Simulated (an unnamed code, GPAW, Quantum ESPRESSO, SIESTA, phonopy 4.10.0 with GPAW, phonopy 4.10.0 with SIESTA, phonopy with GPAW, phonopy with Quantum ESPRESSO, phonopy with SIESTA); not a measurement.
# NbB2 (P6/mmm): phonons from several programs, part 2 of 3

How far do programs and bases agree on the phonons of NbB2 (P6/mmm)?

Quantum ESPRESSO 7.5; DFT LDA, scalar-relativistic, plane waves, JTH PAW pseudopotentials (first level; the others are named where they enter).

So far, highest frequency (cm⁻¹): step 5 (from forces to phonons, Quantum ESPRESSO LDA (own cell)) 820.

The database entry behind the starting cell differs from later determinations by our own check (an axis about 1.2 % long against later determinations), so it need not match the best structure at ambient conditions.

### 8. From forces to phonons, GPAW LDA (own cell)

Level of this step: DFT LDA, scalar-relativistic, plane waves, GPAW PAW setups (phonopy 4.10.0 with GPAW).

phonons.py

```python
import numpy as np
import phonopy

ph = phonopy.load('phonopy_disp.yaml', produce_fc=False, is_nac=False)
f = np.load('forces.npy')
ph.forces = f - f.mean(axis=1, keepdims=True)
ph.produce_force_constants()
ph.symmetrize_force_constants()
ph.run_mesh([2, 2, 2], is_gamma_center=True)
for q, w, x in zip(ph.mesh.qpoints, ph.mesh.weights, ph.mesh.frequencies):
    print('q', np.round(q, 4), 'weight', w, 'THz', np.round(x, 3))
ph.run_mesh([15, 15, 15], is_gamma_center=True)
ph.run_thermal_properties(temperatures=[100, 300], cutoff_frequency=0.05)
for t, F, S, C in zip(*ph.thermal_properties.thermal_properties):
    print(f'T {t:.0f} K  F {F:.3f} kJ/mol  S {S:.3f} J/K/mol  Cv {C:.3f} J/K/mol')
```

Launch:

```console
$ python phonons.py
```

Log:

```text
q [0. 0. 0.] weight 1 THz [-0.     0.     0.    13.086 13.086 14.825 17.083 24.721 24.721]
q [-0.5  0.   0. ] weight 3 THz [ 6.144  6.173  6.551 14.982 15.711 16.055 21.497 23.206 23.462]
q [ 0.   0.  -0.5] weight 1 THz [ 5.399  5.399  6.504 13.11  13.11  17.155 17.219 23.976 23.976]
q [-0.5  0.  -0.5] weight 3 THz [ 5.146  5.665  6.241 14.925 16.158 17.91  21.826 21.975 23.837]
T 100 K  F 25.908 kJ/mol  S 7.099 J/K/mol  Cv 14.955 J/K/mol
T 300 K  F 21.236 kJ/mol  S 39.865 J/K/mol  Cv 47.996 J/K/mol
```

Worked out from the results:

```yaml
highest_optical_zone_centre_mode_no_lo_to_term: 824.6 cm⁻¹
lowest_optical_zone_centre_mode: 436.5 cm⁻¹
lowest_mode_on_the_q_mesh_acoustic_ones_at_the_zone_centre_apart: 171.7 cm⁻¹
```

No LO-TO term; unit eigenvectors of the mass-weighted matrix. The modes at Γ (shares of kinetic energy by element, %):

```csv
mode,frequency (cm⁻¹),Nb %,B %
1,0.0,81,19
2,0.0,81,19
3,0.0,81,19
4,436.5,19,81
5,436.5,19,81
6,494.5,19,81
7,569.8,0,100
8,824.6,0,100
9,824.6,0,100
```

Frequencies (cm⁻¹) at each irreducible wavevector; negative means imaginary. Frequencies by wavevector:

```csv
q (fractions),star,mode 1,mode 2,mode 3,mode 4,mode 5,mode 6,mode 7,mode 8,mode 9
0 0 0,1,0,0,0,436.5,436.5,494.5,569.8,824.6,824.6
-0.5 0 0,3,205,205.9,218.5,499.7,524.1,535.5,717,774.1,782.6
0 0 -0.5,1,180.1,180.1,216.9,437.3,437.3,572.2,574.4,799.8,799.8
-0.5 0 -0.5,3,171.7,189,208.2,497.8,539,597.4,728,733,795.1
```

Phonopy, no LO-TO term. Phonon branches along the path, in cm⁻¹:

```csv
point,branch 1,branch 2,branch 3,branch 4,branch 5,branch 6,branch 7,branch 8,branch 9
Γ,0,0,0,436,436,494,570,825,825
halfway,153,156,186,476,506,543,561,805,816
M,205,206,218,500,524,536,717,774,783
halfway,208,209,218,506,529,556,710,747,805
K,212,215,215,517,517,593,716,716,816
halfway,169,171,197,497,510,535,585,807,807
Γ,0,0,0,436,436,494,570,825,825
halfway,128,128,165,437,437,531,572,812,812
A,180,180,217,437,437,572,574,800,800
halfway,176,197,198,466,555,557,586,799,800
L,172,189,208,498,539,597,728,733,795
halfway,180,189,205,541,548,588,716,722,798
H,189,195,195,567,567,596,703,703,799
halfway,178,195,198,489,554,576,585,796,799
A,180,180,217,437,437,572,574,800,800
jump to L,172,189,208,498,539,597,728,733,795
halfway,190,199,214,511,537,550,725,751,789
M,205,206,218,500,524,536,717,774,783
jump to H,189,195,195,567,567,596,703,703,799
halfway,201,205,205,543,543,594,709,709,808
K,212,215,215,517,517,593,716,716,816
```

The phonon branches as a text plot (rows in cm⁻¹):

```
    807 |******  ***************************************   ******
    773 |     ****    *                *       **       ***
    739 |         ** *                  ***   *       ***
    704 |      *******                  *  ***           ********
    670 |     *       *                       **
    636 |    *         *               *
    601 |          **   *            *********  **    *    ******
    567 |****     *  **  **************    *********** **  **
    533 |   *************      *       ****           *****  ****
    498 |*********** * ********     *  ***      ****  *** *
    464 | ***            **        ****           **
    429 |*                 *********                **
    395 |
    361 |
    326 |
    292 |
    258 |
    223 |    ***********         ***    ***        ********   ***
    189 |   *****     ***      ********************************
    155 |  **           **     **       *
    120 | **             **   *
     86 | *               *   *
     52 |*                 * *
     17 |*                 **
         Γ      M   K       Γ     A      L   H      A|L   M|H   K
```

The phonon density of states has structure finer than the step of the table below, so its rows give means over 25 cm⁻¹, whole bins alone (the curve runs from -10 to 859 cm⁻¹). Peaks (cm⁻¹: height): B 536.8: 0.0429, 799.2: 0.0614; Nb 208.7: 0.0570.

Phonopy on the run's constants, 21x21x17 mesh, Gaussian sigma 6.2 cm-1. Phonon density of states against wavenumber; means over each step; values in 1/cm⁻¹/cell:

```csv
wavenumber (cm⁻¹),B,Nb
25,1.3e-5,5.7e-5
50,5.4e-5,2.7e-4
75,1.3e-4,6.7e-4
100,2.4e-4,0.00150
125,3.9e-4,0.00314
150,6.0e-4,0.00787
175,9.3e-4,0.0342
200,9.5e-4,0.0536
225,1.7e-4,0.0152
250,0,7.2e-6
275,0,0
300,0,0
325,0,0
350,0,0
375,0,0
400,0,0
425,8.4e-4,8.5e-5
450,0.00636,4.7e-4
475,0.00827,3.5e-4
500,0.0177,6.4e-4
525,0.0341,7.6e-4
550,0.0350,6.6e-4
575,0.0228,1.3e-4
600,0.00734,4.7e-5
625,0.00363,3.0e-5
650,0.00449,2.2e-5
675,0.00597,2.0e-5
700,0.00821,2.4e-5
725,0.00594,2.1e-5
750,0.00741,3.0e-5
775,0.0123,4.2e-5
800,0.0464,1.3e-4
825,0.00977,1.7e-5
```

The highest mode goes from 820 cm⁻¹ in the first level to 825 cm⁻¹, in a cell 0.5 % smaller, which alone would push it that way.

### 9. Side by side: Quantum ESPRESSO LDA JTH PAW 40 (own cell) and GPAW LDA 650 (own cell)

Modes are matched by rank at each shared wavevector, so modes of unlike symmetry can be paired where their order differs.

Worked out from the results:

- root-mean-square difference: 1.95 cm⁻¹
- largest difference: 4.14 cm⁻¹
- root-mean-square difference on the path: 1.8 cm⁻¹
- largest difference on the path: 4.2 cm⁻¹

The 12 of 33 modes that differ most. Frequencies side by side:

```csv
q (reciprocal lattice),mode,Quantum ESPRESSO LDA JTH PAW 40 (own cell) (cm⁻¹),GPAW LDA 650 (own cell) (cm⁻¹)
0 0 0,8,820.5,824.6
0 0 0,9,820.5,824.6
-0.5 0 0,5,522.8,524.1
-0.5 0 0,7,715.1,717
-0.5 0 0,8,770.6,774.1
-0.5 0 0,9,779.5,782.6
0 0 -0.5,6,570.6,572.2
0 0 -0.5,8,796.3,799.8
0 0 -0.5,9,796.3,799.8
-0.5 0 -0.5,7,725.6,728
-0.5 0 -0.5,8,730.6,733
-0.5 0 -0.5,9,791.2,795.1
```

Lines: Quantum ESPRESSO LDA JTH PAW 40 (own cell). The phonon branches at the labelled points (cm⁻¹):

```csv
point,branch 1,branch 2,branch 3,branch 4,branch 5,branch 6,branch 7,branch 8,branch 9
Γ,0,0,0,437,437,496,569,820,820
halfway,153,155,186,476,506,542,560,802,813
M,205,205,219,501,523,535,715,771,780
halfway,208,209,218,507,529,555,708,744,801
K,212,215,215,517,517,592,713,713,812
halfway,168,171,197,496,510,535,583,803,803
Γ,0,0,0,437,437,496,569,820,820
halfway,128,128,165,436,436,531,572,808,808
A,180,180,218,436,436,571,574,796,796
halfway,176,196,198,466,555,556,585,795,797
L,172,189,208,498,540,596,726,731,791
halfway,180,189,205,540,548,587,714,720,794
H,189,195,195,567,567,595,700,700,796
halfway,178,195,198,488,554,574,585,792,796
A,180,180,218,436,436,571,574,796,796
L,172,189,208,498,540,596,726,731,791
halfway,190,198,214,510,537,550,723,748,785
M,205,205,219,501,523,535,715,771,780
H,189,195,195,567,567,595,700,700,796
halfway,201,204,204,543,543,594,707,707,804
K,212,215,215,517,517,592,713,713,812
```

The same for GPAW LDA 650 (own cell):

```csv
point,branch 1,branch 2,branch 3,branch 4,branch 5,branch 6,branch 7,branch 8,branch 9
Γ,0,0,0,436,436,494,570,825,825
M,205,206,218,500,524,536,717,774,783
K,212,215,215,517,517,593,716,716,816
Γ,0,0,0,436,436,494,570,825,825
A,180,180,217,437,437,572,574,800,800
L,172,189,208,498,539,597,728,733,795
H,189,195,195,567,567,596,703,703,799
A,180,180,217,437,437,572,574,800,800
L,172,189,208,498,539,597,728,733,795
M,205,206,218,500,524,536,717,774,783
H,189,195,195,567,567,596,703,703,799
K,212,215,215,517,517,593,716,716,816
```

The first set of phonon branches as a text plot (rows in cm⁻¹):

```
    807 |******  **************************************    ******
    773 |     ***     *                *        *      ****
    739 |        *** *                  ***   **     ****
    704 |      ******                   *  ***           ********
    670 |     *      **                       **
    636 |    *                         *
    601 |          **  *             ****** **  **   **    ******
    567 |****     *  ** ***************    **********  **  **
    533 |   *************      *       ****    *     ******  ****
    498 |*********** * ********     *  ***      **** **** *
    464 | ***            **        ****           **
    429 |*                 *********                *
    395 |
    361 |
    326 |
    292 |
    258 |
    223 |    ***********         ***    ***        ********   ***
    189 |   *****     ***      ********************************
    155 |  **           **     **
    120 | **             **   *
     86 | *               *   *
     52 |*                 * *
     17 |*                 **
         Γ      M   K       Γ     A      L   H       L     H    K
```

Differences on the mesh leave out the acoustic modes at Γ and count each listed wavevector once.

The largest difference on the solved modes is 4.1 cm⁻¹, 0.50 % of the first level's highest frequency, between 820 and 825 cm⁻¹ as paired by rank.

### 10. The level's own cell, SIESTA LDA SZP

A level has its own equilibrium cell, which is sought here; levels that aren't relaxed below take the first one's cell. Strictly confined atomic orbitals (SZP) keep the basis small; forces then carry an error of the basis and a ripple from the real-space grid.

This step: DFT LDA, numerical atomic orbitals (SZP), PseudoDojo norm-conserving pseudopotentials converted to PSML (SIESTA 5.4.2).

relax.py

```python
import os
import numpy as np
from ase.io import read, write
from ase.units import Rydberg
from ase.calculators.siesta import Siesta
from ase.calculators.siesta.parameters import Species
from ase.constraints import FixSymmetry
from ase.optimize import BFGS
from ase.filters import FrechetCellFilter

def calculator(label):
    return Siesta(label='siesta', directory=label, command='mpirun -n 4 siesta < PREFIX.fdf > PREFIX.out', xc='PW92', basis_set='SZP',
                  energy_shift=0.01 * Rydberg, mesh_cutoff=800 * Rydberg, spin='non-polarized', pseudo_path=os.path.abspath('pseudo'), symlink_pseudos=True,
                  species=[Species(symbol=e, basis_set='SZP', pseudopotential=e + '.psml') for e in ['Nb', 'B']],
                  fdf_arguments={'kgrid.MonkhorstPack': ['16 0 0 0.0', '0 16 0 0.0', '0 0 12 0.0'], 'SCF.DM.Tolerance': 1e-6, 'MaxSCFIterations': 200, 'SCF.MustConverge': True,
                                 'ElectronicTemperature': '0.1 eV', 'SCF.Mixer.Weight': 0.2, 'SCF.Mixer.History': 8, 'Diag.ParallelOverK': True,
                                 'Grid.CellSampling': ['0.5 0.5 0.0', '0.5 0.0 0.5', '0.0 0.5 0.5']})

atoms = read('POSCAR')
atoms.set_constraint(FixSymmetry(atoms, symprec=1e-3))
atoms.calc = calculator('relax')
opt = BFGS(FrechetCellFilter(atoms), trajectory='relax.traj')
if not opt.run(fmax=0.002, steps=80):
    raise RuntimeError('relaxation not converged')
print('cell', atoms.cell.cellpar().round(4), 'volume per atom', round(atoms.get_volume() / len(atoms), 4))
```

POSCAR

```
Nb B 
 1.0000000000000000
     3.0738295881616868    0.0000000000000000    0.0000000000000000
    -1.5369147940808434    2.6620145102522796    0.0000000000000000
     0.0000000000000000    0.0000000000000000    3.2748743000000000
 Nb  B  
   1   2
Direct
  0.0000000000000000  0.0000000000000000  0.0000000000000000
  0.3333333333333334  0.6666666666666667  0.5000000000000000
  0.6666666666666666  0.3333333333333334  0.5000000000000000
```

Launch:

```console
$ python relax.py
```

Log:

```text
[clock times left out]
Step          Energy          fmax
BFGS:    0    -1858.144156        0.475763
BFGS:    1    -1858.149920        0.368376
BFGS:    2    -1858.158878        0.182099
BFGS:    3    -1858.159392        0.174453
BFGS:    4    -1858.161343        0.059382
BFGS:    5    -1858.161537        0.017963
BFGS:    6    -1858.161563        0.001108
cell [  3.1138   3.1138   3.2466  90.      90.     120.    ] volume per atom 9.0867
```

The steps of the relaxation:

```csv
step,energy less that of the first step (eV),largest force (eV/Å),volume (Å³)
1,0.0000,0.0002,26.80
2,-0.0058,0.0002,26.93
3,-0.0147,0.0002,27.35
4,-0.0152,0.0002,27.36
5,-0.0172,0.0000,27.33
6,-0.0174,0.0001,27.28
7,-0.0174,0.0001,27.26
```

```csv
"conventional cell, symmetrised",before,after,change
a (Å),3.074,3.114,+1.3 %
b (Å),3.074,3.114,+1.3 %
c (Å),3.275,3.247,-0.9 %
volume (Å³/atom),8.93,9.09,+1.7 %
```

The relaxed structure:

```
CELL_PARAMETERS angstrom
3.11376 0.00000 0.00000
-1.55688 2.69659 0.00000
0.00000 0.00000 3.24659
ATOMIC_POSITIONS crystal
Nb 0.00000 0.00000 0.00000
B 0.33333 0.66667 0.50000
B 0.66667 0.33333 0.50000
```

Worked out from the results:

```yaml
volume_per_atom: 9.087 Å³
```

Its volume is 1.7 % above that of the first level.

### 11. Forces on displaced supercells, SIESTA LDA SZP (own cell)

forces.py

```python
import os
import numpy as np
from ase.io import read, write
from ase.units import Rydberg
from ase.calculators.siesta import Siesta
from ase.calculators.siesta.parameters import Species
from glob import glob

def calculator(label):
    return Siesta(label='siesta', directory=label, command='mpirun -n 4 siesta < PREFIX.fdf > PREFIX.out', xc='PW92', basis_set='SZP',
                  energy_shift=0.01 * Rydberg, mesh_cutoff=800 * Rydberg, spin='non-polarized', pseudo_path=os.path.abspath('pseudo'), symlink_pseudos=True,
                  species=[Species(symbol=e, basis_set='SZP', pseudopotential=e + '.psml') for e in ['Nb', 'B']],
                  fdf_arguments={'kgrid.MonkhorstPack': ['7 0 0 0.0', '0 7 0 0.0', '0 0 5 0.0'], 'SCF.DM.Tolerance': 1e-6, 'MaxSCFIterations': 200, 'SCF.MustConverge': True,
                                 'ElectronicTemperature': '0.1 eV', 'SCF.Mixer.Weight': 0.2, 'SCF.Mixer.History': 8, 'Diag.ParallelOverK': True,
                                 'Grid.CellSampling': ['0.5 0.5 0.0', '0.5 0.0 0.5', '0.0 0.5 0.5']})

forces = []
for name in sorted(glob('POSCAR-*')):
    atoms = read(name, format='vasp')
    atoms.calc = calculator(name.replace('POSCAR', 'disp'))
    forces.append(atoms.get_forces())
    print(name, 'energy', round(atoms.get_potential_energy(), 6), 'eV  largest force', round(float(abs(forces[-1]).max()), 5), 'eV/A', flush=True)
np.save('forces.npy', np.array(forces))
```

POSCAR

```
Nb B 
 1.0000000000000000
     3.1137575021798871    0.0000000000000000    0.0000000000000000
    -1.5568787260899437    2.6965931125459188    0.0000000000000000
     0.0000000000000000    0.0000000000000000    3.2465925999999996
 Nb  B  
   1   2
Direct
  0.0000000000000000  0.0000000000000000  0.0000000000000000
  0.3333333333333333  0.6666666666666666  0.5000000000000000
  0.6666666666666666  0.3333333333333333  0.5000000000000000
```

displace.py

```python
import phonopy
from phonopy.interface.calculator import read_crystal_structure, write_supercells_with_displacements

cell, info = read_crystal_structure('POSCAR', interface_mode='vasp')
ph = phonopy.Phonopy(cell, supercell_matrix=[2, 2, 2], primitive_matrix='P')
ph.generate_displacements(distance=0.03)
write_supercells_with_displacements('vasp', ph.supercell, ph.supercells_with_displacements)
ph.save('phonopy_disp.yaml')
print(len(ph.supercells_with_displacements), 'displaced supercells of', len(ph.supercell), 'atoms')
```

Launch:

```console
$ python displace.py
$ python forces.py
```

Log:

```text
POSCAR-001 energy -14865.071617 eV  largest force 0.39666 eV/A
POSCAR-002 energy -14865.072405 eV  largest force 0.4083 eV/A
```

Worked out from the results:

```
net force left over, by displaced cell : 3.80e-4, 5.00e-5 eV/Å
```

The largest force component is 0.41 eV/Å.

### 12. From forces to phonons, SIESTA LDA SZP (own cell)

phonons.py is that of step 8.

Launch:

```console
$ python phonons.py
```

Log:

```text
q [0. 0. 0.] weight 1 THz [-0.     0.     0.    13.321 13.321 15.745 16.256 25.5   25.5  ]
q [-0.5  0.   0. ] weight 3 THz [ 6.391  6.447  6.965 14.722 15.385 16.132 21.356 23.972 24.669]
q [ 0.   0.  -0.5] weight 1 THz [ 5.323  5.323  7.12  13.169 13.169 16.408 17.589 24.877 24.877]
q [-0.5  0.  -0.5] weight 3 THz [ 5.268  6.185  6.512 14.769 16.775 17.77  21.604 22.676 24.983]
T 100 K  F 26.410 kJ/mol  S 6.567 J/K/mol  Cv 14.292 J/K/mol
T 300 K  F 21.918 kJ/mol  S 38.730 J/K/mol  Cv 47.469 J/K/mol
```

Numbers from this step:

* highest optical zone-centre mode (no LO-TO term): 850.6 cm⁻¹
* lowest optical zone-centre mode: 444.3 cm⁻¹
* lowest mode on the q mesh (acoustic ones at the zone centre apart): 175.7 cm⁻¹

No LO-TO term; unit eigenvectors of the mass-weighted matrix. The modes at Γ (shares of kinetic energy by element, %):

```csv
mode,frequency (cm⁻¹),Nb %,B %
1,0.0,81,19
2,0.0,81,19
3,0.0,81,19
4,444.3,19,81
5,444.3,19,81
6,525.2,19,81
7,542.2,0,100
8,850.6,0,100
9,850.6,0,100
```

(Continued in part 3 of 3.)

[Host names and launcher messages were left out of these logs when they were recorded.]

[Logs are printed without paths, hosts, clocks, repeated set-up lines and the standing remarks that a program may print on its own settings, such as how far it seeks lower states.]

[Hosts, paths, dates, database ids (printed as entryN), source tags and the programs' standing remarks are cut or masked in the printed files.]
